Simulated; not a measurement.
# AlBO3 (R-3c): converging the G0W0 gap

Aim: see how the G0W0 gap of AlBO3 (R-3c) on PBE moves with empty bands and screening cutoff, and what each rung costs.

Method: G0W0 on PBE, plane waves, PAW.

Most raw output is cut from this account.

### Step 1. Set-up

The structure is trigonal, space group R-3c (No. 167). The conventional cell has a = 4.464 Å, b = 4.464 Å, c = 13.745 Å, α = 90.00°, β = 90.00°, γ = 120.00°. Nearest to Al lie 6 O at 1.92 Å. Nearest to B lie 3 O at 1.38 Å. Nearest to O lie 1 B at 1.38 Å and 2 Al at 1.92 Å. Farther neighbours and most contacts between anions are not listed.

Coordinates:

```cif
data_structure
_symmetry_space_group_name_H-M 'P 1'
_symmetry_Int_Tables_number 1
_cell_length_a 5.2568
_cell_length_b 5.2568
_cell_length_c 5.2568
_cell_angle_alpha 50.248
_cell_angle_beta 50.248
_cell_angle_gamma 50.248
_cell_volume 79.06
loop_
_atom_site_label
_atom_site_type_symbol
_atom_site_fract_x
_atom_site_fract_y
_atom_site_fract_z
_atom_site_occupancy
Al1 Al 0.00000 0.00000 0.00000 1
Al2 Al 0.50000 0.50000 0.50000 1
B3 B 0.25000 0.25000 0.25000 1
B4 B 0.75000 0.75000 0.75000 1
O5 O 0.94098 0.55902 0.25000 1
O6 O 0.25000 0.94098 0.55902 1
O7 O 0.55902 0.25000 0.94098 1
O8 O 0.05902 0.44098 0.75000 1
O9 O 0.75000 0.05902 0.44098 1
O10 O 0.44098 0.75000 0.05902 1
```

The cell and positions come from the Crystallography Open Database and are kept as given unless a step says otherwise. The default PAW set here is soft_2. Its files were made with PBE.

### Step 2. 116 empty bands, screening to 75 eV

G0W0 replaces the xc potential by the self-energy, built once from these orbitals. Only a window of levels is corrected, while the sums run over the empty bands that the input names.

Contents of input.yaml:

```yaml
crystal:
  lattice:
    - [2.2319, 1.2885880658, 4.5816666667]
    - [-2.2319, 1.2885880658, 4.5816666667]
    - [0.0, -2.5771761316, 4.5816666667]
  atoms:
    - { symbol: Al, position: [0.0, 0.0, 0.0] }
    - { symbol: Al, position: [0.5, 0.5, 0.5] }
    - { symbol: B, position: [0.25, 0.25, 0.25] }
    - { symbol: B, position: [0.75, 0.75, 0.75] }
    - { symbol: O, position: [0.94098, 0.55902, 0.25] }
    - { symbol: O, position: [0.25, 0.94098, 0.55902] }
    - { symbol: O, position: [0.55902, 0.25, 0.94098] }
    - { symbol: O, position: [0.05902, 0.44098, 0.75] }
    - { symbol: O, position: [0.75, 0.05902, 0.44098] }
    - { symbol: O, position: [0.44098, 0.75, 0.05902] }
kpoints:
  mp_grid: { grid: [4, 4, 4] }
hamiltonian:
  xc: pbe
scf:
  occupations: { method: fixed }
gw:
  n_empty_bands: 116
  ecut_chi: 75.0
  qp_bands: [v3, c3]
  qp_kpoints: band_edges
  screening: { model: contour_deformation }
```

Command:

```sh
> dft run input.yaml --threads 3 --pin off --max-ram 64512MiB --backend cuda --events-out ev --progress --plain --runs-dir out --devices 1 --max-vram 24GiB  # rebuilt from the run's record
```

It took 6.9 s on 1 × NVIDIA H100 80GB HBM3 (shared by 3 runs) with 3 threads of AMD EPYC 7R13 (Zen 3), shared host; peak memory 1.1 GiB.

Numbers from this step:

- bands summed: 140
- RPA ε∞ on this mesh (eigenvalues): 2.899, 3.197, 3.197
- plane waves in the screening matrix: 121
- q-points in the mesh: 64
- G0W0 gap on the mesh: 8.447 eV
- k of the valence top: 0, 0, 0
- k of the conduction bottom: 0.25, 0.25, 0.25
- starting gap on the mesh: 5.941 eV
- Z at the valence top: 0.8093
- Z at the conduction bottom: 0.8489
- least direct G0W0 gap on the computed points: 8.672 eV

The gap on the mesh goes from 5.94 eV to 8.45 eV, a correction of +2.51 eV. Between the two edge states, bare exchange in place of the xc potential would open the gap by 11.64 eV, and correlation takes back 9.13 eV.

### Step 3. 329 empty bands, screening to 150 eV

Bands and screening cutoff are moved together, since each hides the error of the other.

input.yaml, as its differences from that of step 2:

```diff
@@ -23,4 +23,4 @@
 gw:
-  n_empty_bands: 116
-  ecut_chi: 75.0
+  n_empty_bands: 329
+  ecut_chi: 150.0
   qp_bands: [v3, c3]
```

Wall time 15 s (1 × NVIDIA H100 80GB HBM3 (shared by 3 runs) with 3 threads); peak memory 1.5 GiB.

This step gave:

| Quantity | Value |
| --- | --- |
| bands summed | 353 |
| RPA ε∞ on this mesh (eigenvalues) | 2.871, 3.155, 3.155 |
| plane waves in the screening matrix | 333 |
| q-points in the mesh | 64 |
| G0W0 gap on the mesh | 8.560 eV |
| k of the valence top | 0, 0, 0 |
| k of the conduction bottom | 0.25, 0.25, 0.25 |
| starting gap on the mesh | 5.941 eV |
| Z at the valence top | 0.8025 |
| Z at the conduction bottom | 0.8459 |
| least direct G0W0 gap on the computed points | 8.782 eV |

Against the run with 4×4×4 mesh, 116 empty bands, screening to 75 eV, the gap moves by +0.11 eV.

### Step 4. Changing the frequency model: 4×4×4 mesh, 329 empty bands, screening to 150 eV, plasmon pole

A plasmon pole stands in for the full frequency dependence of the screening; this run shows what that costs in accuracy.

input.yaml, as its differences from that of step 3:

```diff
@@ -27,2 +27,2 @@
   qp_kpoints: band_edges
-  screening: { model: contour_deformation }
+  screening: { model: godby_needs }
```

Elapsed: 27 s, on 1 × NVIDIA H100 80GB HBM3 (shared by 3 runs) with 3 threads; peak memory 2.1 GiB; 57 s of CPU time.

Numbers from this step:

| Quantity | Value |
| --- | --- |
| bands summed | 353 |
| plasmon-pole fit frequency | 28.93 eV |
| RPA ε∞ on this mesh (eigenvalues) | 2.871, 3.155, 3.155 |
| plane waves in the screening matrix | 333 |
| G0W0 gap on the mesh | 8.535 eV |
| k of the valence top | 0, 0, 0 |
| k of the conduction bottom | 0.25, 0.25, 0.25 |
| starting gap on the mesh | 5.941 eV |
| least direct G0W0 gap on the computed points | 8.760 eV |

Against the run with 4×4×4 mesh, 329 empty bands, screening to 150 eV, the gap moves by −0.03 eV.

### Step 5. Side by side

Times are wall times on 1 × NVIDIA H100 80GB HBM3 (shared by 3 runs) with 3 threads of AMD EPYC 7R13 (Zen 3), shared host, good to a factor of about two.

```tsv
mesh	files	frequency	bands summed	cutoff (eV)	start (eV)	G0W0 (eV)	time	host memory (GiB)
4×4×4	default PAW	contour deformation	140	75	5.941	8.447	6.9 s	1.1
4×4×4	default PAW	contour deformation	353	150	5.941	8.560	15 s	1.5
4×4×4	default PAW	plasmon pole	353	150	5.941	8.535	27 s	2.1
```

How the two edges are built up, in eV (the quasiparticle level is the starting level plus Σx plus Σc less Vxc):

```tsv
run	edge	start	Σx	Σc	Vxc	Z	QP
140 bands	valence top	7.35	-27.45	4.86	-21.58	0.81	6.35
140 bands	conduction bottom	13.29	-7.20	-4.27	-12.98	0.85	14.79
353 bands	valence top	7.35	-27.45	4.48	-21.58	0.80	5.96
353 bands	conduction bottom	13.29	-7.20	-4.55	-12.98	0.85	14.52
```

### Step 6. Results

```
140 bands, 75 eV                    : 8.447 eV
353 bands, 150 eV                   : 8.560 eV
estimated limit in bands and cutoff : 8.63 eV
mesh and start                      : 4×4×4, PBE
```

What this shows: A line in one over the bands through the two rungs gives 8.63 eV, +0.07 eV from the top rung; with two points alone it is an unchecked estimate. The rungs stand 0.19 eV (140 bands) and 0.07 eV (353 bands) from it. From 140 to 353 bands the gap moves by +0.11 eV while the time grows 2.2-fold. Σc changes by −0.39 eV at the valence top and −0.27 eV at the conduction bottom, so the levels themselves move more than the gap between them. The plasmon-pole model gives −0.03 eV against contour deformation, 1 % of the correction, and saved no time in this program.

[Paths, hosts, dates, memory and timing lines, banners, echoed tables and standing remarks are left out of the program output.]

[Logs are printed without paths, hosts, clocks, repeated set-up lines and the standing remarks that a program may print on its own settings, such as how far it seeks lower states.]

[Runs of the session that timed out or met a known fault of the program may be left out.]

[Cells called generated may have been cut or substituted from an entry of the Crystallography Open Database or the Materials Project.]

[Hosts, paths, dates, database ids (printed as entryN), source tags and the programs' standing remarks are cut or masked in the printed files.]
